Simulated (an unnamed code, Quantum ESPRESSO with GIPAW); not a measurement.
# Hf2Y2Sr4O11: NMR lines of the sites in substituted SrHfO3

Aim: build a small model, relax it by DFT, and compute the NMR parameters of every atom, sorted by its surroundings. The system is Hf2Y2Sr4O11, made from SrHfO3: 2 Hf replaced by Y, one O taken out.

**1. Relaxation by DFT**

NMR parameters follow bond lengths and angles closely, so the start is relaxed by DFT first. Cell and atoms are free.

This step: DFT, PBE, plane-wave PAW, default files, scalar-relativistic, relaxation (unnamed code).

The input, input.yaml:

```yaml
crystal:
  lattice:
    - [5.727977, 0.0, 0.0]
    - [0.0, 5.727977, 0.0]
    - [0.0, 0.0, 8.265872]
  atoms:
    - { symbol: Hf, position: [0.500633, 0.498529, 0.496629] }
    - { symbol: Hf, position: [0.498118, 0.508989, 0.993824] }
    - { symbol: "Y", position: [0.994321, 0.998804, 0.996806] }
    - { symbol: "Y", position: [0.999112, 0.00501, 0.494924] }
    - { symbol: Sr, position: [0.995989, 0.500321, 0.250933] }
    - { symbol: Sr, position: [0.501169, 0.007489, 0.748502] }
    - { symbol: Sr, position: [0.494611, 0.007121, 0.245716] }
    - { symbol: Sr, position: [0.000946, 0.510589, 0.747209] }
    - { symbol: O, position: [0.993075, 0.994056, 0.251241] }
    - { symbol: O, position: [0.508966, 0.493747, 0.74919] }
    - { symbol: O, position: [0.007855, 0.994515, 0.745557] }
    - { symbol: O, position: [0.494254, 0.501141, 0.242151] }
    - { symbol: O, position: [0.299209, 0.799028, 0.504378] }
    - { symbol: O, position: [0.808396, 0.305343, 1.9e-05] }
    - { symbol: O, position: [0.19536, 0.305231, 0.496572] }
    - { symbol: O, position: [0.69769, 0.80589, 0.003555] }
    - { symbol: O, position: [0.29559, 0.194686, 0.007854] }
    - { symbol: O, position: [0.807754, 0.699405, 0.496023] }
    - { symbol: O, position: [0.699794, 0.194169, 0.510568] }
  symmetry: { detect: false }
kpoints:
  mp_grid: { grid: [2, 2, 2] }
scf:
  occupations: { method: fermi_dirac, width: 0.05 }
hamiltonian:
  xc: pbe
output:
  forces: true
  stress: true
relax:
  f_tol: 0.03
  max_steps: 100
  escape_saddle: false
  cell: { stress_tol: 0.3, fix: [] }
```

Command:

```bash
dft run input.yaml --threads 8 --pin off --max-ram 14336MiB --backend cpu --events-out ev --progress --plain --runs-dir out
```

Numbers of over 12 decimals in the logs are rounded to 6 here.

The program printed:

```text
Engine: dft, aarch64-unknown-linux-gnu
Pseudopotentials: kind: paw
Pseudopotential: Hf, paw, valence charge 26, recommended cutoff 420 eV (normal), Hf.paw
Pseudopotential: Y, paw, valence charge 11, recommended cutoff 420 eV (normal), Y.paw
Pseudopotential: Sr, paw, valence charge 10, recommended cutoff 420 eV (normal), Sr.paw
Pseudopotential: O, paw, valence charge 6, recommended cutoff 420 eV (normal), O.paw
Functional definition: PBE
  parameter kappa = 0.804
  parameter beta = 0.066725
  exchange = pbe_x(kappa = kappa, mu = beta*pi^2/3)
  correlation = pbe_c(beta = beta)
Crystal: 19 atoms, lattice volume = 271.201 Å³
Basis set: ecut = 420 eV, 5327 PW (Γ), exchange–correlation on 80×80×120 points (8 copies of the dense FFT grid, shifted against one another)
Bands: 109, of which v1, the nominal top of the filled ones, is band 90 counted from 1 (89 counted from 0)
Symmetry: 1 space group operations
k-points: 8
Non-local potential: Hf, projectors of the file, l = 0: 3, l = 1: 2, l = 2: 2, l = 3: 3
Non-local potential: Y, projectors of the file, l = 0: 3, l = 1: 2, l = 2: 2, l = 3: 1
Non-local potential: Sr, projectors of the file, l = 0: 3, l = 1: 2, l = 2: 2
Non-local potential: O, projectors of the file, l = 0: 2, l = 1: 2, l = 2: 1
PAW form: soft (Blöchl's): semilocal exchange-correlation on the pseudo side does not see the compensation charge
PAW one-centre angular grid: Hf, 590 points (default); XC on 64 Gauss nodes
PAW one-centre angular grid: Y, 590 points (default); XC on 64 Gauss nodes
PAW one-centre angular grid: Sr, 110 points (default); XC on 64 Gauss nodes
PAW one-centre angular grid: O, 110 points (default); XC on 64 Gauss nodes
Initial density: superposition of atomic densities (neutral atoms: chi_scale 0, normalization atom), corrected by the library's trained network
Initial wavefunctions: pseudopotential atomic-orbital guess
Functional: x = pbe(κ = 0.804, μ = 0.219515), c = pbe(β = 0.066725)
SCF iter   1: F=—  HF=-59586.643436 eV  |F-HF|=—  |Δ(HF+E_count)|=         —  Δρ=9.76e-3  dr2=8.47e-1  ethr=1.77e-3  ⟨swp⟩=8.1  Hψ=3873  notcnv=0  defer=62
preconditioner: auto → Resta (q_TF=auto, 2.548 Å⁻¹)  ε∞=4.6  [insulator: Δε(μ)=0.213 eV  Ē_g=14.679 eV  σ=0.050 eV  W_gap=0.76  n_scr=74 (ndim 8)  ℏωp=27.8 eV  f_vac=0.003  D(μ)=1.80/eV (n_scr^D=2)  ε∞_Penn≈4.6]
SCF iter   2: F=—  HF=-59586.533149 eV  |F-HF|=—  |Δ(HF+E_count)|=   1.10e-1  Δρ=7.14e-3  dr2=1.91e-1  ethr=4.71e-4  ⟨swp⟩=3.0  Hψ=1084  notcnv=0  defer=104
preconditioner: auto → Kerker (q_TF=auto, 2.548 Å⁻¹)  [metal: Δε(μ)=0.081 eV  Ē_g=14.627 eV  σ=0.050 eV  W_gap=0.38  n_scr=74 (ndim 8)  ℏωp=27.8 eV  f_vac=0.003  D(μ)=5.79/eV (n_scr^D=36)]
SCF iter   3: F=—  HF=-59586.514556 eV  |F-HF|=—  |Δ(HF+E_count)|=   1.86e-2  Δρ=3.33e-3  dr2=1.01e-1  ethr=1.06e-4  ⟨swp⟩=1.0  Hψ=768  notcnv=0  defer=104
SCF iter   4: F=—  HF=-59586.494247 eV  |F-HF|=—  |Δ(HF+E_count)|=   2.03e-2  Δρ=1.78e-3  dr2=7.57e-3  ethr=5.60e-5  ⟨swp⟩=2.5  Hψ=1479  notcnv=0  defer=104
SCF iter   5: F=—  HF=-59586.493806 eV  |F-HF|=—  |Δ(HF+E_count)|=   4.41e-4  Δρ=1.12e-3  dr2=5.81e-3  ethr=4.21e-6  ⟨swp⟩=2.0  Hψ=1264  notcnv=0  defer=104
SCF iter   6: F=—  HF=-59586.493101 eV  |F-HF|=—  |Δ(HF+E_count)|=   7.06e-4  Δρ=3.91e-4  dr2=1.00e-3  ethr=3.23e-6  ⟨swp⟩=2.0  Hψ=914  notcnv=0  defer=104
SCF iter   7: F=—  HF=-59586.492871 eV  |F-HF|=—  |Δ(HF+E_count)|=   2.30e-4  Δρ=2.26e-4  dr2=2.73e-4  ethr=5.57e-7  ⟨swp⟩=2.2  Hψ=1475  notcnv=0  defer=104
SCF iter   8: F=—  HF=-59586.492829 eV  |F-HF|=—  |Δ(HF+E_count)|=   4.19e-5  Δρ=7.82e-5  dr2=4.81e-5  ethr=1.51e-7  ⟨swp⟩=2.0  Hψ=1122  notcnv=0  defer=104
SCF iter   9: F=—  HF=-59586.491927 eV  |F-HF|=—  |Δ(HF+E_count)|=   9.01e-4  Δρ=4.62e-5  dr2=1.35e-5  ethr=2.67e-8  ⟨swp⟩=2.0  Hψ=1451  notcnv=0  defer=104
[...]
relax step  14: F+E_penalty+E_count = -59592.21207531 eV  Δ(F+E_penalty+E_count) = -8.008e-3 eV  max|allowed force component| = 1.215e-2 eV/Å  Δτ_max = 0.0000 Å  P = +0.032 GPa  Ω = 300.238 Å³  stress off target by 7.06e-2 GPa  SCF on the basis re-selected at this cell (its energy is not comparable with the rows above)  (4 SCF iters)
basis re-selected at this cell: Δ(F+E_penalty+E_count) = -8.008e-3 eV, ΔP = +0.012 GPa vs the last step (what re-selecting the basis moved, of the pressure what is left beyond the Pulay correction that the steps carried, after the strain that the cell walked since its last selection, with what the two solves' SCF thresholds leave and, on support functions, any second-order correction that the steps lacked; it is no m [...]
SCF converged after 4 iterations
Free energy (F): -59592.212075 eV
Harris-Foulkes:  -59592.212075 eV  (|F-HF|=1.29e-9)
Internal energy: -59592.212075 eV  (E = F + TS)
E sigma→0 (E₀):  -59592.212075 eV
Fermi energy:    10.366043 eV
--- Per-component energies (eV) ---
  E_band       = -757.520131
  E_kinetic    = 4371.203632
  E_local      = -22742.053255  (includes V_loc(G=0)·N_el)
  E_nonlocal   = -1051.198700
  E_hartree    = 9554.364681
  E_xc         = -2463.832415
  E_vxc        = -2630.036609  (∫ρ·V_xc dr)
  E_paw        = -32022.548473  (= ΣΔE_a)
  E_vpaw       = 2185.808987  (= ΣTr[D̂ρ^β])
  E_aug_tail   = 0.026877  (compensation charges beyond the density's cutoff)
  E_ewald      = -15238.174422
  E_smearing   = -0.000000  (= −TS)
  E_closure    = 0.000000  (closes the sum)
  Σ components = -59592.212075   (vs F -59592.212075, Δ=0.00e0)
--- Forces (eV/Å), atoms counted from 1 ---
  atom   1  Hf    -0.00966524    -0.00503942     0.00006651
  atom   2  Hf     0.00343371    -0.00629820    -0.00006723
  atom   3  Y     -0.00248908    -0.00240343    -0.00000742
  atom   4  Y      0.00487424     0.00191466     0.00007648
  atom   5  Sr    -0.00258038    -0.00009210    -0.00271662
  atom   6  Sr     0.00233071    -0.00085145     0.00369962
  atom   7  Sr     0.00272257    -0.00101027    -0.00379341
  atom   8  Sr    -0.00249575    -0.00042828     0.00288274
  atom   9  O      0.00169025     0.00126925    -0.00210599
  atom  10  O     -0.00235249    -0.00100207    -0.00178999
  atom  11  O      0.00149654     0.00103896     0.00213981
  atom  12  O     -0.00274175    -0.00127544     0.00166851
  atom  13  O     -0.00330700     0.00378206     0.00007616
  atom  14  O      0.01214567     0.00475115     0.00009993
  atom  15  O      0.00567908    -0.00043954    -0.00018344
  atom  16  O     -0.00158496     0.00660669    -0.00015523
  atom  17  O     -0.00797655     0.00051828     0.00005501
  atom  18  O      0.00760129     0.00332203     0.00003760
  atom  19  O     -0.00677743    -0.00434463     0.00002209
  max |Σ_I F_I| component: 1.82e-5 eV/Å
--- Stress (GPa, compression-positive) ---
        0.061303      -0.017778      -0.000932
       -0.017778       0.036595      -0.000126
       -0.000932      -0.000126      -0.002499
  P = ⅓ Tr σ = 0.0318 GPa (0.318 kbar)
--- Relaxed structure (12 steps of the walk, 12 accepted, 2 SCFs on fresh bases) ---
  F+E_penalty+E_count = -59592.21207531 eV   max|allowed force component| = 1.215e-2 eV/Å   (the final SCF, on the basis selected at the relaxed cell)
  cell:  # Å, volume = 300.2385 Å³
    - [6.108573, -0.112669, 0.000104105]
    - [-0.112669, 5.938858, -1.6544690866628753e-5]
    - [0.00015023, -2.3875147714999962e-5, 8.278957]
  atoms:
    - { symbol: Hf, position: [0.519109, 0.494396, 0.499033] }
    - { symbol: Hf, position: [0.528747, 0.517876, 0.999034] }
    - { symbol: Y, position: [0.954240, 1.042369, 0.999037] }
    - { symbol: Y, position: [0.988681, -0.022488, 0.499032] }
    - { symbol: Sr, position: [1.053290, 0.503321, 0.270128] }
    - { symbol: Sr, position: [0.452089, 0.00391916, 0.731356] }
    - { symbol: Sr, position: [0.452065, 0.00393214, 0.266702] }
    - { symbol: Sr, position: [0.053291, 0.503337, 0.727940] }
    - { symbol: O, position: [1.049197, 0.921323, 0.229906] }
    - { symbol: O, position: [0.484598, 0.520776, 0.750992] }
    - { symbol: O, position: [0.049221, 0.921370, 0.768161] }
    - { symbol: O, position: [0.484681, 0.520816, 0.247085] }
    - { symbol: O, position: [0.314218, 0.767467, 0.499032] }
    - { symbol: O, position: [0.810680, 0.372463, -0.000996045] }
    - { symbol: O, position: [0.226240, 0.276047, 0.499021] }
    - { symbol: O, position: [0.604773, 0.859434, -0.000972878] }
    - { symbol: O, position: [0.258309, 0.295780, -0.00092051] }
    - { symbol: O, position: [0.823121, 0.643080, 0.499058] }
    - { symbol: O, position: [0.686294, 0.178842, 0.499024] }
```

The job ended after 50 s (8 threads of Arm Neoverse N1, shared host; peak memory 1.4 GiB).

The steps of the relaxation:

```
step  energy less that of the first step (eV)  largest force component (eV/Å)  pressure (GPa)  volume (Å³)
   1                                   0.0000                          3.4263           14.55       271.20
   2                                  -3.9711                          1.5574            2.84       293.51
   3                                  -4.6800                          1.4574           -0.34       301.23
   4                                  -5.1244                          1.1541           -0.24       299.33
   5                                  -5.3456                          0.7301            0.27       297.18
   6                                  -5.4411                          0.5713           -0.04       298.39
   7                                  -5.5358                          0.2369           -0.05       298.00
   8                                  -5.5473                          0.0971           -0.01       298.35
   9                                  -5.5531                          0.0547           -0.08       297.89
  10                                  -5.5544                          0.0092            0.01       297.83
 11*                                  -5.7093                          0.0186            0.80       297.83
  12                                  -5.7128                          0.0371            0.16       299.79
  13                                  -5.7121                          0.0114            0.02       300.24
 14*                                  -5.7201                          0.0121            0.03       300.24
```

Relaxation steps marked * repeat the geometry before them on a plane-wave basis chosen anew for their cell, so energy and pressure can jump there.

| cell as run | before | after | change |
| --- | --- | --- | --- |
| a (Å) | 5.728 | 6.110 | +6.7 % |
| b (Å) | 5.728 | 5.940 | +3.7 % |
| c (Å) | 8.266 | 8.279 | +0.2 % |
| γ (°) | 90.00 | 92.14 | +2.4 % |
| volume (Å³/atom) | 14.27 | 15.80 | +10.7 % |

The atoms that moved most (Å, as changes of fractional coordinates times the final cell):

```
atom      dx      dy      dz  length
 O16  -0.574   0.328  -0.037   0.662
 O17  -0.239   0.605  -0.073   0.654
  O9   0.351  -0.438  -0.177   0.589
 O11   0.261  -0.439   0.187   0.544
 O14   0.006   0.398  -0.008   0.398
 Sr5   0.350   0.011   0.159   0.384
  Y3  -0.250   0.263   0.018   0.363
 Sr8   0.321  -0.049  -0.160   0.361
```

**2. Field gradients**

Nuclei with spin above ½ feel the field gradient, which sets the width and offset of their lines. It is a ground-state property, so one SCF run gives it.

This step: DFT, PBE, plane waves, default PAW files, scalar-relativistic, field gradients, on the relaxed atoms.

The input, input.yaml:

```yaml
crystal:
  lattice:
    - [6.10857313, -0.11266911, 0.0001041]
    - [-0.11266911, 5.93885808, -1.654e-05]
    - [0.00015023, -2.388e-05, 8.27895714]
  atoms:
    - { symbol: Hf, position: [0.5191089, 0.49439596, 0.49903261] }
    - { symbol: Hf, position: [0.52874677, 0.5178763, 0.9990344] }
    - { symbol: "Y", position: [0.95424019, 1.04236915, 0.99903675] }
    - { symbol: "Y", position: [0.98868077, -0.02248754, 0.49903245] }
    - { symbol: Sr, position: [1.05328984, 0.50332141, 0.27012835] }
    - { symbol: Sr, position: [0.45208896, 0.00391916, 0.73135575] }
    - { symbol: Sr, position: [0.45206484, 0.00393214, 0.26670161] }
    - { symbol: Sr, position: [0.05329057, 0.50333728, 0.72793995] }
    - { symbol: O, position: [1.04919667, 0.92132337, 0.22990601] }
    - { symbol: O, position: [0.48459819, 0.52077626, 0.75099165] }
    - { symbol: O, position: [0.04922096, 0.92137047, 0.76816105] }
    - { symbol: O, position: [0.48468076, 0.52081581, 0.24708456] }
    - { symbol: O, position: [0.3142176, 0.76746717, 0.49903235] }
    - { symbol: O, position: [0.81067977, 0.37246308, -0.00099604] }
    - { symbol: O, position: [0.22623991, 0.27604721, 0.4990211] }
    - { symbol: O, position: [0.60477338, 0.8594339, -0.00097288] }
    - { symbol: O, position: [0.25830863, 0.2957799, -0.00092051] }
    - { symbol: O, position: [0.82312131, 0.64307992, 0.49905801] }
    - { symbol: O, position: [0.68629398, 0.17884206, 0.49902383] }
  symmetry: { detect: false }
kpoints:
  mp_grid: { grid: [3, 3, 3] }
scf:
  occupations: { method: fixed }
hamiltonian:
  xc: pbe
  pseudopotentials: { kind: paw, frozen_core: stored }
output:
  forces: true
  stress: true
  efg: { quadrupole_moments_barn: { Hf: 3.365, Sr: 0.305, O: -0.02558 } }
```

Command:

```bash
dft run input.yaml --threads 2 --pin off --max-ram 5120MiB --backend cpu --events-out ev --progress --plain --runs-dir out
```

The program printed:

```text
[... set-up, SCF cycles and energies left out ...]
--- PAW observables at the nuclei: V_zz in 10²¹ V/m², potentials from the cell's mean, atoms counted from 1 ---
  atom   1  Hf V_zz =   -11.718888   η = 0.2569   by run symmetry: not_imposed   C_q = -953.5113 MHz
            electrostatic potential = -14175.419039 V   contact ρ = none
  atom   2  Hf V_zz =   +26.251821   η = 0.4158   by run symmetry: not_imposed   C_q = +2135.9883 MHz
            electrostatic potential = -14175.217689 V   contact ρ = none
  atom   3  Y  V_zz =    -6.539620   η = 0.5070   by run symmetry: not_imposed
            electrostatic potential = -5716.404421 V   contact ρ = none
  atom   4  Y  V_zz =    -5.367359   η = 0.5778   by run symmetry: not_imposed
            electrostatic potential = -5716.779267 V   contact ρ = none
  atom   5  Sr V_zz =    +5.379115   η = 0.5155   by run symmetry: not_imposed   C_q = +39.6703 MHz
            electrostatic potential = -5511.202745 V   contact ρ = none
  atom   6  Sr V_zz =    -6.397641   η = 0.8292   by run symmetry: not_imposed   C_q = -47.1818 MHz
            electrostatic potential = -5511.335779 V   contact ρ = none
  atom   7  Sr V_zz =    -6.397257   η = 0.8281   by run symmetry: not_imposed   C_q = -47.1789 MHz
            electrostatic potential = -5511.335958 V   contact ρ = none
  atom   8  Sr V_zz =    +5.374043   η = 0.5161   by run symmetry: not_imposed   C_q = +39.6329 MHz
            electrostatic potential = -5511.203048 V   contact ρ = none
  atom   9  O  V_zz =    +2.238342   η = 0.8159   by run symmetry: not_imposed   C_q = -1.3845 MHz
            electrostatic potential = -625.955319 V   contact ρ = none
  atom  10  O  V_zz =    +1.805523   η = 0.1124   by run symmetry: not_imposed   C_q = -1.1168 MHz
            electrostatic potential = -625.766347 V   contact ρ = none
  atom  11  O  V_zz =    +2.238463   η = 0.8162   by run symmetry: not_imposed   C_q = -1.3845 MHz
            electrostatic potential = -625.955226 V   contact ρ = none
  atom  12  O  V_zz =    +1.804945   η = 0.1112   by run symmetry: not_imposed   C_q = -1.1164 MHz
            electrostatic potential = -625.766367 V   contact ρ = none
  atom  13  O  V_zz =    -1.513298   η = 0.8060   by run symmetry: not_imposed   C_q = +0.9360 MHz
            electrostatic potential = -626.337004 V   contact ρ = none
  atom  14  O  V_zz =    -0.840959   η = 0.4291   by run symmetry: not_imposed   C_q = +0.5202 MHz
            electrostatic potential = -625.298563 V   contact ρ = none
  atom  15  O  V_zz =    -1.236061   η = 0.8811   by run symmetry: not_imposed   C_q = +0.7645 MHz
            electrostatic potential = -626.062085 V   contact ρ = none
  atom  16  O  V_zz =    +2.060874   η = 0.2825   by run symmetry: not_imposed   C_q = -1.2747 MHz
            electrostatic potential = -625.743756 V   contact ρ = none
  atom  17  O  V_zz =    +2.146793   η = 0.2991   by run symmetry: not_imposed   C_q = -1.3278 MHz
            electrostatic potential = -626.033092 V   contact ρ = none
  atom  18  O  V_zz =    -1.247728   η = 0.1439   by run symmetry: not_imposed   C_q = +0.7717 MHz
            electrostatic potential = -626.162969 V   contact ρ = none
  atom  19  O  V_zz =    +2.439970   η = 0.5192   by run symmetry: not_imposed   C_q = -1.5092 MHz
            electrostatic potential = -626.044394 V   contact ρ = none
```

It took 28 s on 2 threads of Intel Xeon at 2.30GHz, shared host; peak memory 0.83 GiB; 48 s of CPU time.

The largest coupling is 2136.0 MHz, on Hf2 (Hf[5]).

(Continued in part 2 of 2.)

[Banner, clock, file and message-heading lines were taken out of the pw.x and gipaw.x logs.]

[Logs are printed without paths, hosts, clocks, repeated set-up lines and the standing remarks that a program may print on its own settings, such as how far it seeks lower states.]

[Hosts, paths, dates, database ids (printed as entryN), source tags and the programs' standing remarks are cut or masked in the printed files.]

[Where a shifted k mesh is named, it is that of the shielding runs; field gradients and relaxations by the unnamed code can have run on the unshifted mesh.]

[This study's Quantum ESPRESSO runs used a patched development version (8.0dev).]
